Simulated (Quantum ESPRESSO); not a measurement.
# NdAl3Cu: parallel moments in the primitive cell, part 2 of 2

Wanted: the size of the moments of NdAl3Cu in the parallel state.

Quantum ESPRESSO 7.5; PBE with U = 6 eV on Nd f (atomic projectors); plane waves with SSSP 1.3 efficiency PBE potentials, no spin-orbit coupling.

So far, absolute magnetization (μB): step 2 (run 1, typed as ferro +) 3.20.

### Step 3. Run 2 (no spin polarisation)

Input file pw.in:

```
&CONTROL
  calculation = 'scf'
  prefix = 'pwscf'
  outdir = './tmp'
  pseudo_dir = './pseudo'
  disk_io = 'nowf'
  tprnfor = .true.
  tstress = .true.
/
&SYSTEM
  ibrav = 0
  celldm(1) = 8
  nat = 5
  ntyp = 3
  ecutwfc = 55
  ecutrho = 440
  nbnd = 26
  occupations = 'smearing'
  smearing = 'fd'
  degauss = 0.00367493
/
&ELECTRONS
  conv_thr = 1d-08
  electron_maxstep = 150
  mixing_beta = 0.3
/
ATOMIC_SPECIES
Nd    144.2420 Nd.paw.z_14.atompaw.wentzcovitch.v1.2.upf
Al     26.9815 Al.pbe-n-kjpaw_psl.1.0.0.UPF
Cu     63.5460 Cu.paw.z_11.ld1.psl.v1.0.0-low.upf
CELL_PARAMETERS alat
  -0.4977696947692    0.4977696947692    1.2527809826102
   0.4977696947692   -0.4977696947692    1.2527809826102
   0.4977696947692    0.4977696947692   -1.2527809826102
ATOMIC_POSITIONS crystal
Nd      0.0003202000    0.0003202000    0.0000000000
Al      0.4084780800    0.4084780800    0.0000000000
Al      0.2497676400    0.7497676400    0.5000000000
Al      0.7497676400    0.2497676400    0.5000000000
Cu      0.6330654300    0.6330654300    0.0000000000
K_POINTS automatic
10 10 10 0 0 0
HUBBARD {atomic}
U Nd-4f 6.0000
```

On the command line:

```console
$ OMP_NUM_THREADS=1 mpirun -n 4 pw.x -nk 4 -in pw.in > pw.out
```

Output:

```text
[banner, memory and clock lines left out]
Program PWSCF v.7.5 starts

     file Nd.paw.z_14.atompaw.wentzcovitch.v1.2.upf: wavefunction(s)  6S 0P 5D 0D 0F renormalized
     file Al.pbe-n-kjpaw_psl.1.0.0.UPF: wavefunction(s)  3S 3P renormalized
     file Cu.paw.z_11.ld1.psl.v1.0.0-low.upf: wavefunction(s)  4S 3D renormalized
     Message from routine setup:
     using ibrav=0 with symmetry is DISCOURAGED, use correct ibrav instead

     bravais-lattice index     =            0
     lattice parameter (alat)  =       8.0000  a.u.
     unit-cell volume          =     635.7143 (a.u.)^3
     number of atoms/cell      =            5
     number of atomic types    =            3
     number of electrons       =        34.00
     number of Kohn-Sham states=           26
     kinetic-energy cutoff     =      55.0000  Ry
     charge density cutoff     =     440.0000  Ry
     scf convergence threshold =      1.0E-08
     mixing beta               =       0.3000
     number of iterations used =            8  plain     mixing
     Exchange-correlation= SLA  PW   PBX  PBC
                           (   1   4   3   4   0   0   0)
     Hubbard projectors: atomic
     Hubbard parameters of DFT+U (Dudarev formulation) in eV:
     U(Nd-4f) =  6.0000

     Internal variables: lda_plus_u =T, lda_plus_u_kind = 0

     Internal variables: orbital_resolved =F, hub_pot_fix =F, apply_U = F

     celldm(1)=   8.000000  celldm(2)=   0.000000  celldm(3)=   0.000000
     celldm(4)=   0.000000  celldm(5)=   0.000000  celldm(6)=   0.000000

     crystal axes: (cart. coord. in units of alat)
               a(1) = (  -0.497770   0.497770   1.252781 )
               a(2) = (   0.497770  -0.497770   1.252781 )
               a(3) = (   0.497770   0.497770  -1.252781 )

     reciprocal axes: (cart. coord. in units 2 pi/alat)
               b(1) = (  0.000000  1.004481  0.399112 )
               b(2) = (  1.004481  0.000000  0.399112 )
               b(3) = (  1.004481  1.004481  0.000000 )

     PseudoPot. # 1 for Nd read from file:
     Nd.paw.z_14.atompaw.wentzcovitch.v1.2.upf
     Pseudo is Projector augmented-wave + core cor, Zval = 14.0

     PseudoPot. # 2 for Al read from file:
     Al.pbe-n-kjpaw_psl.1.0.0.UPF
     Pseudo is Projector augmented-wave + core cor, Zval =  3.0

     PseudoPot. # 3 for Cu read from file:
     Cu.paw.z_11.ld1.psl.v1.0.0-low.upf
     Pseudo is Projector augmented-wave + core cor, Zval = 11.0

     atomic species   valence    mass     pseudopotential
     Nd               14.00   144.24200     Nd( 1.00)
     Al                3.00    26.98150     Al( 1.00)
     Cu               11.00    63.54600     Cu( 1.00)

      8 Sym. Ops. (no inversion) found

   Cartesian axes

     site n.     atom                  positions (alat units)
         1        Nd     tau(   1) = (  -0.0000000  -0.0000000   0.0008023  )
         2        Al     tau(   2) = (   0.0000000   0.0000000   1.0234671  )
         3        Al     tau(   3) = (   0.4977697   0.0000000   0.6258083  )
         4        Al     tau(   4) = (   0.0000000   0.4977697   0.6258083  )
         5        Cu     tau(   5) = (   0.0000000   0.0000000   1.5861847  )

     number of k points=   102  Fermi-Dirac smearing, width (Ry)=  0.0037

     Number of k-points >= 100: set verbosity='high' to print them.

     Dense  grid:    99215 G-vectors     FFT dimensions: (  80,  80,  80)

     Smooth grid:    35055 G-vectors     FFT dimensions: (  60,  60,  60)

     Initial potential from superposition of free atoms

     starting charge      33.9867, renormalised to      34.0000

     STARTING HUBBARD OCCUPATIONS:

     =================== HUBBARD OCCUPATIONS ===================
     ------------------------ ATOM    1 ------------------------
     Tr[ns(  1)] =   3.00000
     [... lines left out ...]
     Number of occupied Hubbard levels =    3.0000

     Atomic wfc used for Hubbard projectors are NOT orthogonalized

     Starting wfcs are   53 randomized atomic wfcs
     Checking if some PAW data can be deallocated...

     Self-consistent Calculation

     iteration #  1     ecut=    55.00 Ry     beta= 0.30
     Davidson diagonalization with overlap
     ethr =  1.00E-02,  avg # of iterations =  2.1

     =================== HUBBARD OCCUPATIONS ===================
     ------------------------ ATOM    1 ------------------------
     Tr[ns(  1)] =   1.34950
     [... lines left out ...]
     Number of occupied Hubbard levels =    1.3495

     total energy              =    -867.53911684 Ry
     estimated scf accuracy    <       1.85365430 Ry

     iteration #  2     ecut=    55.00 Ry     beta= 0.30
     Davidson diagonalization with overlap
     ethr =  5.45E-03,  avg # of iterations =  2.5

     total energy              =    -865.79928854 Ry
     estimated scf accuracy    <     101.21564732 Ry

     [... further iterations left out ...]

     iteration # 34     ecut=    55.00 Ry     beta= 0.30
     Davidson diagonalization with overlap
     ethr =  3.55E-11,  avg # of iterations =  5.2

     total energy              =    -868.81637663 Ry
     estimated scf accuracy    <       0.00000001 Ry

     iteration # 35     ecut=    55.00 Ry     beta= 0.30
     Davidson diagonalization with overlap
     ethr =  3.16E-11,  avg # of iterations =  1.1

     End of self-consistent calculation

     =================== HUBBARD OCCUPATIONS ===================
     ------------------------ ATOM    1 ------------------------
     Tr[ns(  1)] =   3.26745
     [... lines left out ...]
     Number of occupied Hubbard levels =    3.2674

     Number of k-points >= 100: set verbosity='high' to print the bands.

     the Fermi energy is     9.6805 ev

!    total energy              =    -868.81637663 Ry
     total all-electron energy =     -5304.124487 Ry
     estimated scf accuracy    <          5.6E-09 Ry
     smearing contrib. (-TS)   =      -0.00418936 Ry
     internal energy E=F+TS    =    -868.81218727 Ry

     The total energy is F=E-TS. E is the sum of the following terms:
     one-electron contribution =     -92.29878173 Ry
     hartree contribution      =      77.01612885 Ry
     xc contribution           =     -66.21114650 Ry
     ewald contribution        =    -163.63249769 Ry
     Hubbard energy            =       0.11764815 Ry
     one-center paw contrib.   =    -623.80353835 Ry

     convergence has been achieved in  35 iterations

     Forces acting on atoms (cartesian axes, Ry/au):

     atom    1 type  1   force =     0.00000000    0.00000000    0.00329478
     atom    2 type  2   force =    -0.00000000   -0.00000000   -0.00416903
     atom    3 type  2   force =    -0.00000000   -0.00000000    0.00054181
     atom    4 type  2   force =    -0.00000000    0.00000000    0.00054181
     atom    5 type  3   force =     0.00000000   -0.00000000   -0.00020938

     Total force =     0.005373     Total SCF correction =     0.000040

     Computing stress (Cartesian axis) and pressure

          total   stress  (Ry/bohr**3)                   (kbar)     P=       15.46
   0.00011040   0.00000000   0.00000000           16.24        0.00        0.00
   0.00000000   0.00011040   0.00000000            0.00       16.24        0.00
   0.00000000   0.00000000   0.00009441            0.00        0.00       13.89
```

Wall time 7 min (4 MPI ranks of Intel Xeon Platinum 8259CL at 2.50GHz (Skylake/Cascade Lake), shared host); peak memory 1.6 GiB; 28 min of CPU time.

Numbers from this step:

| Item | Value |
| --- | --- |
| smearing term TS | 0.05700 eV |
| pressure | 1.546 GPa |
| final state | non-magnetic (no spin polarisation) |

### Step 4. Energies of the orders

An order is kept where moments of 0.15 μB or more survive with the typed signs; meshes match where a doubled cell samples the same k points as the first cell.

Orders:

```
               start    final state  typed order kept  energy over the lowest (meV a seeded atom)  largest site moment (μB)  net moment (μB a cell of the first run)  mesh matched  CPU time (s)
             ferro +  ferromagnetic               yes                                           0                     3.033                                    3.089           yes          2330
no spin polarisation   non-magnetic                 -                                        4003                         0                                        0           yes          1669
```

### Step 5. Occupations of the corrected shells in the lowest state

Occupations of the Hubbard shells:

```
block  type  shell  spin  electrons                         occupation numbers
    1    Nd     4f    up      3.025  0.006 0.007 0.007 0.007 0.999 0.999 0.999
    1    Nd     4f  down     0.0299  0.003 0.003 0.005 0.005 0.005 0.005 0.005
```

### Step 6. What came out

* state found: ferromagnetic (from ferro +)
* largest site moment: 3.03 μB
* state without moments (under the same U): 4003 meV a seeded atom higher

In words: Under a U the spinless run pays the Hubbard penalty of a partly filled shell, so its energy overstates what forming the moments gains. No opposed start was run, so this says nothing of the order that the crystal takes. Open 4f shells have many stationary orbital fillings, so the state need not be the lowest, and spin-only moments miss the orbital part.

[Logs and program files are shortened in this print: banners, set-up blocks, solver, clock and traceback lines can be left out without a mark of their own.]

[Logs are printed without paths, hosts, clocks, repeated set-up lines and the standing remarks that a program may print on its own settings, such as how far it seeks lower states.]

[Hosts, paths, dates, database ids (printed as entryN), source tags and the programs' standing remarks are cut or masked in the printed files.]

[Where a cell is said to come from a database of computed structures, the database is the Materials Project.]
